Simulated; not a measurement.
# SrVO3 (Pm-3m): electron–phonon coupling and resistivity

Question: is the lattice of SrVO3 (Pm-3m) stable, and if so, what are its coupling constant and resistivity?

Program: an electronic-structure code. Level of theory: DFT PBE, scalar-relativistic, plane waves, PAW; PAW set soft_1. Results are calculated unless marked as measured.

Experimental background.

For SrVO3 (polycrystalline), “Band-width control in a perovskite-type 3d1 correlated metal Ca1-xSrxVO3. I. Evolution of the electronic properties and effective mass” (1998, arxiv:cond-mat/9801073) gives, by heat-pulse calorimetry, fit of C/T against T^2 below 14 K: Sommerfeld coefficient γ (electronic specific heat coefficient per mole formula unit, x=1) 8.182 mJ/(mol K²).

## 1. The starting structure

It takes space group Pm-3m (No. 221, cubic). Conventional cell: a = 3.841 Å, b = 3.841 Å, c = 3.841 Å, α = 90.00°, β = 90.00°, γ = 90.00°. Nearest to Sr lie 12 O at 2.72 Å. Nearest to V lie 6 O at 1.92 Å. Nearest to O lie 2 V at 1.92 Å and 4 Sr at 2.72 Å. Farther neighbours and most contacts between anions are not listed.

## 2. Relaxing cell and atoms

Lattice constant and positions set the bands and the force constants, so the cell is relaxed first.

input.yaml

```yaml
crystal:
  lattice:
    - [3.8409, 0.0, 0.0]
    - [0.0, 3.8409, 0.0]
    - [0.0, 0.0, 3.8409]
  atoms:
    - { symbol: Sr, position: [0.5, 0.5, 0.5] }
    - { symbol: V, position: [0.0, 0.0, 0.0], spin: 0.42 }
    - { symbol: O, position: [0.5, 0.0, 0.0] }
    - { symbol: O, position: [0.0, 0.5, 0.0] }
    - { symbol: O, position: [0.0, 0.0, 0.5] }
kpoints:
  mp_grid: { grid: [6, 6, 6] }
hamiltonian:
  xc: pbe
  pseudopotentials: { kind: paw, paw: { folder: soft_1 } }
scf:
  occupations: { method: gaussian, width: 0.1 }
output:
  forces: true
  stress: true
  eigenvalues: true
  populations: true
magnetization:
  spin_polarized: true
relax:
  adjacent_minimum: "off"
  f_tol: 0.005
  max_steps: 80
  cell: { stress_tol: 0.05 }
```

Launch:

```console
$ dft run input.yaml --threads 8 --pin off --max-ram 20480MiB --backend cpu --events-out ev --progress --plain --runs-dir out
```

Numbers of over 12 decimals in the logs are rounded to 6 here.

What it wrote:

```text
Engine: dft, aarch64-unknown-linux-gnu
Pseudopotentials: kind: paw
Pseudopotential: Sr, paw, valence charge 10, recommended cutoff 420 eV (normal), soft_1/Sr.paw
Pseudopotential: V, paw, valence charge 13, recommended cutoff 420 eV (normal), soft_1/V.paw
Pseudopotential: O, paw, valence charge 6, recommended cutoff 420 eV (normal), soft_1/O.paw
Functional definition: PBE
  parameter kappa = 0.804
  parameter beta = 0.066725
  exchange = pbe_x(kappa = kappa, mu = beta*pi^2/3)
  correlation = pbe_c(beta = beta)
Crystal: 5 atoms, lattice volume = 56.663 Å³
Basis set: ecut = 420 eV, 1141 PW (Γ), exchange–correlation on 54×54×54 points (8 copies of the dense FFT grid, shifted against one another)
Bands: 26, of which v1, the nominal top of the filled ones, is band 21 counted from 1 (20 counted from 0)
Symmetry: 48 space group operations
Space group: Pm-3m (ITA 221), of the structure as read, at distance tolerance 3.8e-5 Å
Magnetic group: BNS 221.92 (UNI 1594), of the structure as read, at distance tolerance 3.8e-5 Å
k-points: 20 of 216
Non-local potential: Sr, projectors of the file, l = 0: 3, l = 1: 2, l = 2: 2
Non-local potential: V, projectors of the file, l = 0: 3, l = 1: 2, l = 2: 3, l = 3: 1
Non-local potential: O, projectors of the file, l = 0: 2, l = 1: 2, l = 2: 1
PAW form: soft (Blöchl's): semilocal exchange-correlation on the pseudo side does not see the compensation charge
PAW one-centre angular grid: Sr, 110 points (default); XC on 64 Gauss nodes
PAW one-centre angular grid: V, 590 points (default); XC on 64 Gauss nodes
PAW one-centre angular grid: O, 110 points (default); XC on 64 Gauss nodes
Initial density: superposition of atomic densities (chi_scale 0.1, normalization cell, long waves kept (reshape's long-wave potential 0.00 eV rms))
Starting moments: Σ|m| = 0.42 μB on 1 of 5 sites
Initial wavefunctions: pseudopotential atomic-orbital guess
Functional: x = pbe(κ = 0.804, μ = 0.219515), c = pbe(β = 0.066725)
SCF iter   1: F=—  HF=-8166.121233 eV  |F-HF|=—  |Δ(HF+E_count)|=         —  Δρ=2.57e-2 (↑2.57e-2 ↓2.54e-2)  dr2=1.59e0  dr2_m=4.58e-3  M=0.379 μB ∫|m|=0.398 μB  β_m=0.30  ethr=3.10e-3  ⟨swp⟩=7.5  Hψ=5172  notcnv=0
Mixer restart at iter 1: flushing history
preconditioner: auto → Kerker (q_TF=auto, 2.585 Å⁻¹)  [metal: Δε(μ)=0.023 eV  Ē_g=13.011 eV  σ=0.100 eV  W_gap=0.13  n_scr=18 (ndim 8)  ℏωp=27.5 eV  f_vac=0.000  D(μ)=2.36/eV (n_scr^D=18)]
spin=Collinear: Kerker preconditioning applied to the charge; magnetization (m = ρ↑ − ρ↓) channel mixes plain (no charge-response kernel on spin).
SCF iter   2: F=—  HF=-8165.457953 eV  |F-HF|=—  |Δ(HF+E_count)|=   6.63e-1  Δρ=1.84e-2 (↑1.83e-2 ↓1.84e-2)  dr2=8.08e-1  dr2_m=2.53e-3  M=0.387 μB ∫|m|=0.406 μB  β_m=0.55  ethr=3.10e-3  ⟨swp⟩=2.0  Hψ=1539  notcnv=0  defer=42
SCF iter   3: F=—  HF=-8165.225251 eV  |F-HF|=—  |Δ(HF+E_count)|=   2.33e-1  Δρ=7.45e-3 (↑7.45e-3 ↓6.78e-3)  dr2=1.30e-1  dr2_m=5.56e-4  M=0.411 μB ∫|m|=0.427 μB  β_m=0.78  ethr=1.97e-3  ⟨swp⟩=2.2  Hψ=1883  notcnv=0  defer=48
SCF iter   4: F=—  HF=-8165.276864 eV  |F-HF|=—  |Δ(HF+E_count)|=         —  Δρ=4.44e-3 (↑4.44e-3 ↓2.83e-3)  dr2=1.61e-2  dr2_m=3.91e-3  M=0.483 μB ∫|m|=0.503 μB  β_m=0.78  ethr=3.17e-4  ⟨swp⟩=2.1  Hψ=1903  notcnv=0  defer=46
Mixer restart at iter 4: flushing history
SCF iter   5: F=—  HF=-8165.276893 eV  |F-HF|=—  |Δ(HF+E_count)|=   2.85e-5  Δρ=2.09e-3 (↑1.62e-3 ↓2.09e-3)  dr2=4.21e-3  dr2_m=5.35e-4  M=0.491 μB ∫|m|=0.516 μB  β_m=0.89  ethr=3.92e-5  ⟨swp⟩=2.3  Hψ=1568  notcnv=0  defer=46
SCF iter   6: F=—  HF=-8165.278291 eV  |F-HF|=—  |Δ(HF+E_count)|=   1.40e-3  Δρ=9.24e-4 (↑9.24e-4 ↓6.66e-4)  dr2=1.02e-3  dr2_m=5.34e-5  M=0.493 μB ∫|m|=0.522 μB  β_m=0.93  ethr=1.03e-5  ⟨swp⟩=2.1  Hψ=1884  notcnv=0  defer=45
SCF iter   7: F=—  HF=-8165.278670 eV  |F-HF|=—  |Δ(HF+E_count)|=   3.79e-4  Δρ=2.70e-4 (↑2.70e-4 ↓2.02e-4)  dr2=1.25e-4  dr2_m=2.11e-6  M=0.494 μB ∫|m|=0.525 μB  β_m=0.96  ethr=2.49e-6  ⟨swp⟩=2.3  Hψ=1721  notcnv=0  defer=44
SCF iter   8: F=—  HF=-8165.278717 eV  |F-HF|=—  |Δ(HF+E_count)|=   4.73e-5  Δρ=1.35e-4 (↑1.35e-4 ↓1.06e-4)  dr2=2.76e-5  dr2_m=1.51e-7  M=0.494 μB ∫|m|=0.525 μB  β_m=0.83  ethr=3.06e-7  ⟨swp⟩=2.0  Hψ=1834  notcnv=0  defer=44
SCF iter   9: F=—  HF=-8165.278076 eV  |F-HF|=—  |Δ(HF+E_count)|=   6.41e-4  Δρ=6.61e-5 (↑6.61e-5 ↓5.53e-5)  dr2=8.69e-6  dr2_m=2.34e-8  M=0.494 μB ∫|m|=0.525 μB  β_m=0.91  ethr=6.73e-8  ⟨swp⟩=2.0  Hψ=1842  notcnv=0  defer=44
SCF iter  10: F=—  HF=-8165.278077 eV  |F-HF|=—  |Δ(HF+E_count)|=   8.06e-7  Δρ=9.40e-6 (↑8.67e-6 ↓9.40e-6)  dr2=1.57e-7  dr2_m=1.33e-8  M=0.494 μB ∫|m|=0.525 μB  β_m=0.96  ethr=2.12e-8  ⟨swp⟩=2.0  Hψ=1746  notcnv=0  defer=44
SCF iter  11: F=—  HF=-8165.278077 eV  |F-HF|=—  |Δ(HF+E_count)|=   2.07e-7  Δρ=2.98e-6 (↑2.98e-6 ↓2.32e-6)  dr2=2.90e-8  dr2_m=3.54e-10  M=0.494 μB ∫|m|=0.525 μB  β_m=0.98  ethr=3.83e-10  ⟨swp⟩=2.0  Hψ=1615  notcnv=0  defer=44
SCF iter  12: F=-8165.278077 eV  HF=-8165.278077 eV  |F-HF|=2.54e-9  |Δ(HF+E_count)|=   5.85e-9  Δρ=1.20e-6 (↑1.20e-6 ↓1.12e-6)  dr2=4.45e-9  dr2_m=4.39e-12  M=0.494 μB ∫|m|=0.525 μB  ethr=7.06e-11  ⟨swp⟩=7.4  Hψ=4118  notcnv=0
SCF 1 converged in 12 iterations: F = -8165.278077 eV  dr2 = 4.45e-9
  greatest PAW one-centre occupation: 1.000 electrons in one spin orbital (limit 2), on the V atom at site 1 (counted from 0), in its partial waves of l = 0
relax step   1: F+E_penalty+E_count = -8165.27807740 eV  Δ(F+E_penalty+E_count) = +0.000e0 eV  max|allowed force component| = 7.205e-30 eV/Å  Δτ_max = 0.0000 Å  P = +2.895 GPa  Ω = 56.663 Å³  (12 SCF iters, dr2 threshold 1.00e-7 eV, accepted)
Crystal: 5 atoms, lattice volume = 57.364 Å³
Initial density: handed on by an earlier stage of this run
Starting moments: Σ|m| = 0.42 μB on 1 of 5 sites; this step starts from the density that it was given
Initial wavefunctions: those handed on with the density
iter 1 solved again at ethr=9.84e-6 eV; its pass at ethr=3.10e-3 eV (dr2=4.03e-3 eV) is discarded
SCF iter   1: F=—  HF=-8165.283820 eV  |F-HF|=—  |Δ(HF+E_count)|=         —  Δρ=1.44e-3 (↑1.44e-3 ↓1.20e-3)  dr2=3.75e-3  dr2_m=1.69e-5  M=0.496 μB ∫|m|=0.531 μB  β_m=0.65  ethr=9.84e-6  ⟨swp⟩=2.1  Hψ=4943  notcnv=0
preconditioner: auto → Kerker (q_TF=auto, 2.417 Å⁻¹)  [metal: Δε(μ)=0.041 eV  Ē_g=12.073 eV  σ=0.100 eV  W_gap=0.23  n_scr=18 (ndim 8)  ℏωp=27.3 eV  f_vac=0.000  D(μ)=1.71/eV (n_scr^D=18)]
spin=Collinear: Kerker preconditioning applied to the charge; magnetization (m = ρ↑ − ρ↓) channel mixes plain (no charge-response kernel on spin).
[...]
SCF iter   7: F=-8165.283279 eV  HF=-8165.283279 eV  |F-HF|=2.89e-7  |Δ(HF+E_count)|=   1.15e-7  Δρ=1.05e-5 (↑1.05e-5 ↓1.04e-5)  dr2=3.08e-7  dr2_m=8.02e-12  M=0.496 μB ∫|m|=0.532 μB  ethr=3.18e-10  ⟨swp⟩=2.8  Hψ=3812  notcnv=0
SCF 3 converged in 7 iterations: F = -8165.283279 eV  dr2 = 3.08e-7
relax step   3: F+E_penalty+E_count = -8165.28327853 eV  Δ(F+E_penalty+E_count) = +1.881e-4 eV  max|allowed force component| = 2.418e-30 eV/Å  Δτ_max = 0.0000 Å  P = +0.014 GPa  Ω = 57.519 Å³  energy of the carried Pulay correction = -2.471e-3 eV  (7 SCF iters, dr2 threshold 5.00e-7 eV, accepted)
[...]
relax step   4: F+E_penalty+E_count = -8165.28590504 eV  Δ(F+E_penalty+E_count) = -2.627e-3 eV  max|allowed force component| = 5.114e-30 eV/Å  Δτ_max = 0.0000 Å  P = +0.088 GPa  Ω = 57.519 Å³  stress off target by 8.79e-2 GPa  SCF on the basis re-selected at this cell (its energy is not comparable with the rows above)  (12 SCF iters)
[...]
relax step   5: F+E_penalty+E_count = -8165.28583503 eV  Δ(F+E_penalty+E_count) = +7.002e-5 eV  max|allowed force component| = 3.622e-30 eV/Å  Δτ_max = 0.0000 Å  P = +0.002 GPa  Ω = 57.546 Å³  energy of the carried Pulay correction = -7.759e-5 eV  (7 SCF iters, dr2 threshold 1.93e-8 eV, accepted)
iter 1 solved again at ethr=1.67e-6 eV; its pass at ethr=3.10e-3 eV (dr2=6.83e-4 eV) is discarded
SCF iter   1: F=—  HF=-8165.285967 eV  |F-HF|=—  |Δ(HF+E_count)|=         —  Δρ=3.68e-6 (↑3.68e-6 ↓3.15e-6)  dr2=1.13e-8  dr2_m=1.48e-10  M=0.497 μB ∫|m|=0.532 μB  β_m=0.65  ethr=1.67e-6  ⟨swp⟩=3.4  Hψ=7844  notcnv=0
eigensolver tolerance schedule: the retry pair's looser diagonalisation over-reported the residual by 60652.97 of it (diagonalisation noise at an unbounded share of the residual, at the tolerance the schedule requests for it); recorded, not acted on — ethr = c·dr2/N_el stays at c = 1.0e-1
preconditioner: auto → Kerker (q_TF=auto, 2.416 Å⁻¹)  [metal: Δε(μ)=0.042 eV  Ē_g=12.080 eV  σ=0.100 eV  W_gap=0.23  n_scr=18 (ndim 8)  ℏωp=27.3 eV  f_vac=0.001  D(μ)=1.70/eV (n_scr^D=18)]
spin=Collinear: Kerker preconditioning applied to the charge; magnetization (m = ρ↑ − ρ↓) channel mixes plain (no charge-response kernel on spin).
SCF iter   2: F=—  HF=-8165.285969 eV  |F-HF|=—  |Δ(HF+E_count)|=   1.27e-6  Δρ=2.07e-6 (↑2.07e-6 ↓1.78e-6)  dr2=7.43e-9  dr2_m=4.16e-11  M=0.497 μB ∫|m|=0.532 μB  β_m=0.43  ethr=2.75e-11  ⟨swp⟩=4.3  Hψ=3265  notcnv=0
SCF iter   3: F=—  HF=-8165.285969 eV  |F-HF|=—  |Δ(HF+E_count)|=   1.42e-9  Δρ=1.16e-6 (↑1.16e-6 ↓1.07e-6)  dr2=2.02e-9  dr2_m=1.95e-11  M=0.497 μB ∫|m|=0.532 μB  β_m=0.72  ethr=1.81e-11  ⟨swp⟩=2.2  Hψ=1394  notcnv=0
SCF iter   4: F=—  HF=-8165.285969 eV  |F-HF|=—  |Δ(HF+E_count)|=  1.41e-10  Δρ=2.92e-7 (↑2.74e-7 ↓2.92e-7)  dr2=1.25e-10  dr2_m=1.22e-13  M=0.497 μB ∫|m|=0.532 μB  β_m=0.80  ethr=4.93e-12  ⟨swp⟩=2.1  Hψ=1544  notcnv=0
SCF iter   5: F=—  HF=-8165.285969 eV  |F-HF|=—  |Δ(HF+E_count)|=  3.78e-10  Δρ=1.62e-7 (↑1.58e-7 ↓1.62e-7)  dr2=9.59e-11  dr2_m=3.18e-13  M=0.497 μB ∫|m|=0.532 μB  β_m=0.90  ethr=1.00e-12  ⟨swp⟩=2.4  Hψ=1544  notcnv=0
SCF iter   6: F=—  HF=-8165.285969 eV  |F-HF|=—  |Δ(HF+E_count)|=  1.71e-10  Δρ=1.46e-7 (↑1.46e-7 ↓9.44e-8)  dr2=6.06e-11  dr2_m=7.57e-13  M=0.497 μB ∫|m|=0.532 μB  β_m=0.95  ethr=1.00e-12  ⟨swp⟩=2.2  Hψ=1442  notcnv=0
SCF iter   7: F=—  HF=-8165.285969 eV  |F-HF|=—  |Δ(HF+E_count)|=  1.36e-11  Δρ=8.34e-8 (↑8.34e-8 ↓5.53e-8)  dr2=1.64e-11  dr2_m=1.69e-13  M=0.497 μB ∫|m|=0.532 μB  β_m=0.97  ethr=1.00e-12  ⟨swp⟩=1.5  Hψ=1074  notcnv=0
SCF iter   8: F=-8165.285969 eV  HF=-8165.285969 eV  |F-HF|=2.91e-11  |Δ(HF+E_count)|=  7.28e-12  Δρ=1.11e-7 (↑1.11e-7 ↓1.05e-7)  dr2=3.27e-11  dr2_m=1.29e-14  M=0.497 μB ∫|m|=0.532 μB  ethr=1.00e-12  ⟨swp⟩=3.0  Hψ=3140  notcnv=0
SCF 6 converged in 8 iterations: F = -8165.285969 eV  dr2 = 3.27e-11
relax step   6: F+E_penalty+E_count = -8165.28596871 eV  Δ(F+E_penalty+E_count) = -1.337e-4 eV  max|allowed force component| = 5.455e-30 eV/Å  Δτ_max = 0.0000 Å  P = +0.003 GPa  Ω = 57.546 Å³  stress off target by 2.71e-3 GPa  SCF on the basis re-selected at this cell (its energy is not comparable with the rows above)  (8 SCF iters)
basis re-selected at this cell: Δ(F+E_penalty+E_count) = -1.337e-4 eV, ΔP = +0.001 GPa vs the last step (what re-selecting the basis moved, of the pressure what is left beyond the Pulay correction that the steps carried, after the strain that the cell walked since its last selection, with what the two solves' SCF thresholds leave and, on support functions, any second-order correction that the steps lacked; it is no m [...]
SCF converged after 8 iterations
Magnetization: 0.4965 μB (20.7483 up, 20.2517 down)
Absolute magnetization: 0.5322 μB (∫|ρ↑−ρ↓|, with the PAW one-centre terms)
Spin contamination: 0.0038 ħ² per cell (⟨S²⟩ above its minimum at these occupations)
Per-site moments (μB) at R_I (Å): [(0.00087198, 1.126112), (0.383962, 0.796281), (-0.0050696, 0.796281), (-0.0050696, 0.796281), (-0.0050696, 0.796281)]
Free energy (F): -8165.285969 eV
Harris-Foulkes:  -8165.285969 eV  (|F-HF|=2.91e-11)
Internal energy: -8165.277463 eV  (E = F + TS)
E sigma→0 (E₀):  -8165.281716 eV
Entropy (-TS):   -0.008506 eV (-1.701 meV/atom)
Fermi energy:    12.239908 eV
--- Per-component energies (eV) ---
  E_band       = -229.308068
  E_kinetic    = 1036.104808
  E_local      = -2759.087754  (includes V_loc(G=0)·N_el)
  E_nonlocal   = 466.531823
  E_hartree    = 992.727148
  E_xc         = -508.001975
  E_vxc        = -579.086157  (∫ρ·V_xc dr)
  E_paw        = -4300.490255  (= ΣΔE_a)
  E_vpaw       = -379.228673  (= ΣTr[D̂ρ^β])
  E_aug_tail   = 0.003722  (compensation charges beyond the density's cutoff)
  E_ewald      = -3093.064980
  E_smearing   = -0.008506  (= −TS)
  E_closure    = -0.000000  (closes the sum)
  Σ components = -8165.285969   (vs F -8165.285969, Δ=0.00e0)
--- Forces (eV/Å), atoms counted from 1 ---
  atom   1  Sr     0.00000000    -0.00000000    -0.00000000
  atom   2  V      0.00000000     0.00000000     0.00000000
  atom   3  O      0.00000000    -0.00000000     0.00000000
  atom   4  O      0.00000000     0.00000000    -0.00000000
  atom   5  O      0.00000000    -0.00000000    -0.00000000
  max |Σ_I F_I| component: 1.22e-29 eV/Å
--- Stress (GPa, compression-positive) ---
        0.002708      -0.000000       0.000000
       -0.000000       0.002708       0.000000
        0.000000       0.000000       0.002708
  P = ⅓ Tr σ = 0.0027 GPa (0.027 kbar)
--- Band table (eV; the first three rows and the last of 40) ---
  k-point 0 ↑: bands = [... 17 lower, 9.8887, 9.8887, 9.8887, 11.0777, 11.0777, 11.0777, 13.3920, 13.3920, ... 1 higher]
  k-point 1 ↑: bands = [... 17 lower, 9.1100, 9.6955, 9.6955, 11.1038, 11.7255, 11.7255, 13.3963, 14.1920, ... 1 higher]
  k-point 2 ↑: bands = [... 17 lower, 8.4254, 9.5186, 9.5186, 11.1571, 12.6144, 12.6144, 13.4024, 15.2519, ... 1 higher]
  k-point 19 ↓: bands = [... 17 lower, 10.2593, 10.2593, 10.2593, 14.0383, 14.0383, 14.0383, 17.4983, 17.4983, ... 1 higher]
--- Relaxed structure (4 steps of the walk, 4 accepted, 2 SCFs on fresh bases) ---
  F+E_penalty+E_count = -8165.28596871 eV   max|allowed force component| = 5.455e-30 eV/Å   (the final SCF, on the basis selected at the relaxed cell)
  cell:  # Å, volume = 57.5464 Å³
    - [3.860759, 0, 0]
    - [0, 3.860759, 0]
    - [0, 0, 3.860759]
  atoms:
    - { symbol: Sr, position: [0.5, 0.5, 0.5] }
    - { symbol: V, position: [0, 0, 0] }
    - { symbol: O, position: [0.5, 0, 0] }
    - { symbol: O, position: [0, 0.5, 0] }
    - { symbol: O, position: [0, 0, 0.5] }
--- Löwdin populations: 5 sites ---
  site symbol       q [e]    m [muB]
     0     Sr      8.2556     0.0004
     1      V     11.7642     0.5146
     2      O      6.8833    -0.0082
     3      O      6.8833    -0.0082
     4      O      6.8833    -0.0082
  spilling = 0.008057 (of n_electrons = 41.000000)
```

Elapsed: 4.3 s, on 8 threads of Arm Neoverse V2, shared host; peak memory 0.42 GiB.

The steps of the relaxation:

```csv
step,energy less that of the first step (eV),largest force component (eV/Å),pressure (GPa),volume (Å³)
1,0.0000,0.0000,2.89,56.66
2,-0.0054,0.0000,0.52,57.36
3,-0.0052,0.0000,0.01,57.52
4*,-0.0078,0.0000,0.09,57.52
5,-0.0078,0.0000,0.00,57.55
6*,-0.0079,0.0000,0.00,57.55
```

Relaxation steps marked * repeat the geometry before them on a plane-wave basis chosen anew for their cell, so energy and pressure can jump there.

The run keeps the 48 symmetry operations that it works with, so distortions that break them were not tested.

```csv
"conventional cell, symmetrised",before,after,change
a (Å),3.841,3.861,+0.5 %
b (Å),3.841,3.861,+0.5 %
c (Å),3.841,3.861,+0.5 %
volume (Å³/atom),11.33,11.51,+1.6 %
```

Numbers from this step:

| Item | Value |
| --- | --- |
| magnetization | 0.4965 μB |
| absolute magnetization | 0.5322 μB |
| site moments | 8.72e-4, 0.3840, -0.005070, -0.005070, -0.005070 μB |
| pressure | 0.002708 GPa |
| volume per atom | 11.51 Å³/atom |
| metallic on mesh | yes |
| gap on the k-mesh | 0 eV |

The largest force is now zero by symmetry and the largest stress component 0.0027 GPa, small enough for phonons.

(Continued in part 2 of 3.)

[Logs are printed without paths, hosts, clocks, repeated set-up lines and the standing remarks that a program may print on its own settings, such as how far it seeks lower states.]

[Hosts, paths, dates, database ids (printed as entryN), source tags and the programs' standing remarks are cut or masked in the printed files.]
